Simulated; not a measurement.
# Charge state −1 of As_Al in Al2O3 (R-3c), part 2 of 3

How does the lattice of Al2O3 (R-3c) respond to As_Al at charge −1, and which states lie at the filling edge? The model is a cell of 80 host atoms with 1 Al taken out and 1 As put in.

Plane-wave PAW DFT, PBEsol; relaxation and single points of a defect supercell at fixed charge in a uniform background.

So far: The starting structure; Geometry, PBEsol.

## 2. Geometry, PBEsol (continued)

Level of this step: plane-wave PAW DFT, PBEsol; relaxation of all atoms of a defect supercell at fixed charge in a uniform background; PAW set soft_1.

The steps of the relaxation:

| step | energy less that of the first step (eV) | largest force component (eV/Å) |
| --- | --- | --- |
| 1 | 0.0000 | 5.1612 |
| 2 | -2.7287 | 2.3925 |
| 3 | -4.4615 | 2.4789 |
| 4 | -5.1394 | 1.3597 |
| 5 | -5.3407 | 0.9153 |
| 6 | -5.4623 | 0.2845 |
| 7 | -5.5156 | 0.1119 |
| 8 | -5.5112 | 0.1314 |
| 9 | -5.5189 | 0.0059 |

Relaxation step 8 was tried and not accepted.

The atoms that moved most (Å, from the sites as typed, ahead of the random displacement, the mean shift of all atoms taken out):

| atom | dx | dy | dz | length |
| --- | --- | --- | --- | --- |
| As2 | 0.000 | 0.000 | 0.602 | 0.602 |
| O20 | -0.146 | -0.271 | 0.001 | 0.308 |
| O26 | -0.161 | 0.262 | 0.001 | 0.308 |
| O49 | 0.307 | 0.008 | 0.002 | 0.307 |
| Al1 | 0.000 | 0.000 | 0.177 | 0.177 |
| O18 | 0.090 | -0.078 | -0.105 | 0.159 |
| O47 | 0.023 | 0.117 | -0.105 | 0.159 |
| O25 | -0.113 | -0.039 | -0.105 | 0.159 |

The largest force component ends at 0.0059 eV/Å, within the tolerance of 0.02 eV/Å. The energy fell by 5.52 eV, counted from the randomly displaced start.

Neighbours of As2 at the end:

| atom | distance (Å) |
| --- | --- |
| O49 | 1.981 |
| O26 | 1.982 |
| O20 | 1.982 |
| O25 | 2.573 |
| O47 | 2.573 |
| O18 | 2.573 |
| O57 | 2.911 |
| O38 | 2.911 |
| O65 | 2.911 |

## 3. Levels and charges at this geometry

The relaxed structure is kept and the sampling changed to a 2×2×2 shifted mesh. This run also reports how far each state near the gap is spread, and the spin density at the nuclei.

The sampling is now a 2×2×2 shifted mesh.

Contents of qm1_M1.point/input.yaml:

```yaml
crystal:
  checkpoint: "../qm1_M1.relax.run"
  host: checkpoint
total_charge: -1
basis:
  ecutwfc: 420
  xc_grid: 2
hamiltonian:
  xc: pbesol
  pseudopotentials: { kind: paw, paw: { folder: soft_1 }, xc_functional: pbe }
kpoints:
  mp_grid: { grid: [2, 2, 2], shift: [0.5, 0.5, 0.5] }
magnetization:
  spin_polarized: true
  initial_magnetization: 1
  spin_locking: { lock_magnetization: hard }
scf:
  occupations: { method: fermi_dirac, width: 0.01 }
  max_iter: 100
output:
  forces: true
  eigenvalues: true
  charged_corrections:
    epsilon: [3.29, 3.29, 3.26]
    static_epsilon: [9.66, 9.66, 11.75]
    defect_position: [0.426023, 0.426023, 0.426023]
  eigenstates: { localisation: true }
  populations: true
  efg: {}
  band_densities: [{ bands: [v1, v1] }, { bands: [c1, c1] }]
  write_density: true
  write_potential: true
  volumetric_format: npy
checkpoint:
  read: "../qm1_M1.relax.run"
  write: "../qm1_M1.point.run"
  compress: false
  write_wavefunctions: false
  write_every: 100000
```

Started as:

```sh
dft run input.yaml --threads 4 --pin off --max-ram 7536MiB --backend cpu --events-out ev --progress --plain --runs-dir out
```

Numbers of over 12 decimals in the logs are rounded to 6 here.

The log of the run:

```text
[...]
crystal.checkpoint: the structure is that of <dir>, a `relax` run, at its step 9: its result, under pbesol at a charge of -1 e; 80 atoms read, 0 with a starting moment; crystal.structure_sha256 for this input is
[...]
Crystal: 80 atoms, lattice volume = 684.717 Å³
Basis set: ecut = 420 eV, 13355 PW (Γ), exchange–correlation on 144×144×144 points (8 copies of the dense FFT grid, shifted against one another)
Bands: 279, of which v1, the nominal top of the filled ones, is band 199 counted from 1 (198 counted from 0)
Symmetry: 1 space group operations
[...]
k-points: 4 of 8 (time reversal used)
[...]
Stability of the state it starts from, as read at its close in the collinear treatment: not read negative (Ritz values of 1 − χ₀K, real part plus size of imaginary part, from 1.0 to 1.3, by its mixing steps under no symmetry); [...]
Starting moments: Σ|m| = 1 μB on 80 of 80 sites; this step starts from the density that it was given
[...]
iter 1 solved again at ethr=3.60e-7 eV; its pass at ethr=3.10e-3 eV (dr2=1.43e-3 eV) is discarded
[...]
SCF iter   7: F=-48100.001097 eV  HF=-48100.001097 eV  |F-HF|=3.38e-9  |Δ(HF+E_count)|=   1.63e-8  Δρ=5.96e-7 (↑5.79e-7 ↓5.96e-7)  dr2=8.25e-9  dr2_m=7.20e-11  M=1.000 μB ∫|m|=1.052 μB  ethr=2.52e-11  ⟨swp⟩=7.9  Hψ=10274  notcnv=0
SCF 1 converged in 7 iterations: F = -48100.001097 eV  dr2 = 8.25e-9
[...]
SCF converged after 7 iterations
[...]
Magnetization: 1.0000 μB (199.0000 up, 198.0000 down)
Absolute magnetization: 1.0542 μB (∫|ρ↑−ρ↓|, with the PAW one-centre terms)
[...]
Per-site moments (μB) at R_I (Å): [(-0.00039095, 0.779056), (0.216250, 0.817127), (1.4496835761626499e-5, 0.765836), [... 77 left out ...]
Free energy (F): -48100.001097 eV
[...]
Internal energy: -48100.001097 eV  (E = F + TS)
E sigma→0 (E₀):  -48100.001097 eV
Fermi energy:    12.326477 (↑ 13.015722, ↓ 11.280591) eV
[...]
--- Forces (eV/Å), atoms counted from 1 ---
  atom   1  Al    -0.00534970    -0.00165094     0.01818925
  atom   2  As    -0.00246476    -0.00026713    -0.01678970
  [... 15 atoms left out ...]
  atom  18  O     -0.00388897    -0.00993266    -0.01453797
  [... 1 atom left out ...]
  atom  20  O      0.01340085    -0.00078006     0.01835977
  [... 4 atoms left out ...]
  atom  25  O     -0.00709221     0.00756506    -0.01772443
  atom  26  O     -0.00774125    -0.00415618     0.01781408
  [... 20 atoms left out ...]
  atom  47  O      0.01187676     0.00400807    -0.01479821
  [... 1 atom left out ...]
  atom  49  O      0.00247138     0.01808428     0.01785304
  [... 3 atoms left out ...]
  atom  53  Al    -0.01107858     0.01244791     0.01663770
  [... 9 atoms left out ...]
  atom  63  Al    -0.00049406    -0.01477332     0.01100136
  [... 17 atoms left out ...]
  max |Σ_I F_I| component: 9.38e-6 eV/Å
--- PAW observables at the nuclei: V_zz in 10²¹ V/m², potentials from the cell's mean, atoms counted from 1 ---
  atom   1  Al V_zz =    +0.454821   η = 0.0038   by run symmetry: allowed
            electrostatic potential = -1231.986982 V   contact ρ = 10081.474673 e/Å³   contact ρ_s (e/Å³): all electrons -0.011931, valence -0.012025
  atom   2  As V_zz =   -47.452958   η = 0.0005   by run symmetry: allowed
[...]
atom  18  O  V_zz =    -4.521281   η = 0.7399   by run symmetry: allowed
[...]
atom  20  O  V_zz =    -2.675378   η = 0.9516   by run symmetry: allowed
[...]
atom  25  O  V_zz =    -4.521435   η = 0.7410   by run symmetry: allowed
[...]
atom  26  O  V_zz =    -2.674324   η = 0.9522   by run symmetry: allowed
[...]
atom  47  O  V_zz =    -4.521268   η = 0.7409   by run symmetry: allowed
[...]
atom  49  O  V_zz =    -2.681011   η = 0.9447   by run symmetry: allowed
[...]
atom  53  Al V_zz =    +0.909263   η = 0.8536   by run symmetry: allowed
[...]
atom  63  Al V_zz =    +0.908423   η = 0.8551   by run symmetry: allowed
[...]
F Makov-Payne    = n/a  (the rows are of the electrons' constant alone; dft place-levels tells what screens the charge)
[...]
--- Band table (eV; the first three rows and the last of 8) ---
[...]
[... further k-points left out ...]
--- Löwdin populations: 80 sites ---
  site symbol       q [e]    m [muB]
     0     Al      1.7783    -0.0009
     1     As     14.0931     0.7371
  [... 15 atoms left out ...]
    17      O      6.8033     0.0345
  [... 1 atom left out ...]
    19      O      6.7334     0.0147
  [... 4 atoms left out ...]
    24      O      6.8032     0.0345
    25      O      6.7335     0.0147
  [... 20 atoms left out ...]
    46      O      6.8033     0.0345
  [... 1 atom left out ...]
    48      O      6.7332     0.0147
  [... 3 atoms left out ...]
    52     Al      1.7635     0.0011
  [... 9 atoms left out ...]
    62     Al      1.7635     0.0011
  [... 17 atoms left out ...]
  spilling = 0.007818 (of n_electrons = 397.000000)
--- Band densities, each state counted as filled ---
  window                                       electrons  max residual (eV)  cut levels
  bands: [v1, v1]                    1.000000 + 1.000000             2.5e-4           0
  bands: [c1, c1]                    1.000000 + 1.000000             3.0e-4           0
```

Elapsed: 2.5 min, on 4 threads of Arm Neoverse V1, shared host; peak memory 4.1 GiB.

Reading the cycles: dr2 is the Hartree energy of the density residual (eV), the measure of convergence; HF is the Harris–Foulkes estimate of the energy, which meets the free energy F at convergence.

Under PBEsol at a 2×2×2 shifted mesh the largest force component on this structure is 0.05 eV/Å.

From eigenstates.tsv, first k-point; energies on the run's zero. The participation number counts the atoms that a state is spread over, of 80; bands count from 0.

| spin | band | energy (eV) | occupation | participation | largest share on | share |
| --- | --- | --- | --- | --- | --- | --- |
| down | 192 | 7.580 | 1.00 | 47.3 | O79 | 0.03 |
| down | 193 | 7.588 | 1.00 | 38.5 | O9 | 0.06 |
| down | 194 | 7.697 | 1.00 | 14.3 | O47 | 0.14 |
| down | 195 | 7.883 | 1.00 | 8.9 | O25 | 0.19 |
| down | 196 | 7.937 | 1.00 | 9.3 | O25 | 0.18 |
| down | 197 | 9.607 | 1.00 | 6.5 | As2 | 0.24 |
| down | 198 | 12.796 | 0.00 | 3.4 | As2 | 0.53 |
| down | 199 | 14.216 | 0.00 | 78.1 | As2 | 0.02 |
| down | 200 | 14.519 | 0.00 | 4.7 | As2 | 0.42 |
| down | 201 | 14.521 | 0.00 | 4.7 | As2 | 0.42 |
| down | 202 | 15.649 | 0.00 | 76.9 | O50 | 0.02 |
| up | 193 | 7.578 | 1.00 | 37.5 | O9 | 0.06 |
| up | 194 | 7.638 | 1.00 | 16.2 | O47 | 0.13 |
| up | 195 | 7.827 | 1.00 | 10.0 | O25 | 0.17 |
| up | 196 | 7.881 | 1.00 | 10.1 | O25 | 0.17 |
| up | 197 | 9.365 | 1.00 | 6.8 | As2 | 0.22 |
| up | 198 | 11.820 | 1.00 | 3.4 | As2 | 0.53 |
| up | 199 | 14.198 | 0.00 | 78.0 | O5 | 0.02 |
| up | 200 | 14.298 | 0.00 | 4.6 | As2 | 0.42 |
| up | 201 | 14.301 | 0.00 | 4.6 | As2 | 0.42 |
| up | 202 | 15.636 | 0.00 | 76.9 | O50 | 0.02 |
| up | 203 | 16.491 | 0.00 | 59.0 | Al73 | 0.03 |

Under PBEsol at the first k-point of a 2×2×2 shifted mesh, the highest filled state is spin up, spread over 3 of 80 atoms, and the lowest empty one, 0.98 eV above it, is spin down, spread over 3 of 80 atoms.

Valence electrons by atom (Löwdin), nearest atoms first, with the excess over far atoms of the same element, which can also hold differences between inequivalent host sites (the log counts sites from 0):

| atom | distance from the centre (Å) | electrons | excess |
| --- | --- | --- | --- |
| As2 | 0.61 | 14.093 | - |
| O18 | 2.13 | 6.803 | 0.024 |
| O47 | 2.13 | 6.803 | 0.024 |
| O25 | 2.13 | 6.803 | 0.024 |
| O49 | 2.14 | 6.733 | -0.046 |
| O20 | 2.14 | 6.733 | -0.045 |
| O26 | 2.14 | 6.733 | -0.045 |
| Al1 | 2.48 | 1.778 | 0.026 |

The largest moments in the atoms' spheres: As2 0.22, O18 0.03, O47 0.03, O25 0.03, O38 0.02, O57 0.02 μB.

Isotropic hyperfine couplings from the contact spin densities (Fermi contact term with core polarisation, no dipolar part), the largest:

| atom | isotope | distance from the centre (Å) | contact spin density (e/Å³) | A (MHz) |
| --- | --- | --- | --- | --- |
| As2 | 75As | 0.61 | -1.54 | -175.6 |
| O47 | 17O | 2.13 | 0.324 | -29.1 |
| O25 | 17O | 2.13 | 0.324 | -29.1 |
| O18 | 17O | 2.13 | 0.324 | -29.1 |
| O38 | 17O | 3.42 | 0.249 | -22.4 |
| O57 | 17O | 3.42 | 0.249 | -22.3 |
| O65 | 17O | 3.42 | 0.248 | -22.3 |
| Al22 | 27Al | 5.10 | 0.0259 | 4.5 |
| Al42 | 27Al | 5.11 | 0.0258 | 4.5 |
| Al12 | 27Al | 5.11 | 0.0258 | 4.5 |

Spin density in the ac plane at fractional y = 0.426, through the centre, with atoms of As and O and Al within 0.45 Å of it.

Ten even steps from '_' (-0.01 e/Å³) to '@' (0.18 e/Å³), each cell a mean:
```
__________________________________________________________
__________________________________________________________
__________________________________________________________
__________________________________________________________
__________________________________________________________
__________________________________________________________
____________________________..____________________________
____________..______________....__________________________
________________________..________________________________
______________________..::--::..__________________________
__________________....__--****--..________________________
________________..::==::..++@@##==..______________________
__________________::**%%::__==%%**::..____________________
__________________..==@@@@--..::==--..____________________
____________________..==%%@@==........____________________
______________________..::====::__________________________
__________________________......__________________________
__________________________________________________________
____________________________....__________________________
______________________________..__________________________
__________________________________________________________
__________________________________________________________
__________________________________________________________
__________________________________________________________
```
Columns run along a (10.3 Å), rows up along c (10.3 Å). Atoms in or near the plane, at fractional coordinates: As at (0.45, 0.45), O at (0.03, 0.22), O at (0.28, 0.13), Al at (0.42, 0.93), O at (0.02, 0.72), O at (0.25, 0.66), Al at (0.93, 0.43), O at (0.53, 0.20), O at (0.78, 0.13), Al at (0.92, 0.93), O at (0.53, 0.72), O at (0.78, 0.62).

(Continued in part 3 of 3.)

[Logs are printed without paths, hosts, clocks, repeated set-up lines and the standing remarks that a program may print on its own settings, such as how far it seeks lower states.]

[Hosts, paths, dates, database ids (printed as entryN), source tags and the programs' standing remarks are cut or masked in the printed files.]

[A defect's name tells the site on which it was built; relaxed atoms can leave that site.]

[For some hosts the program warned that the k-mesh of the response run may be too coarse for force constants and the static dielectric constant; such warnings are not shown here.]
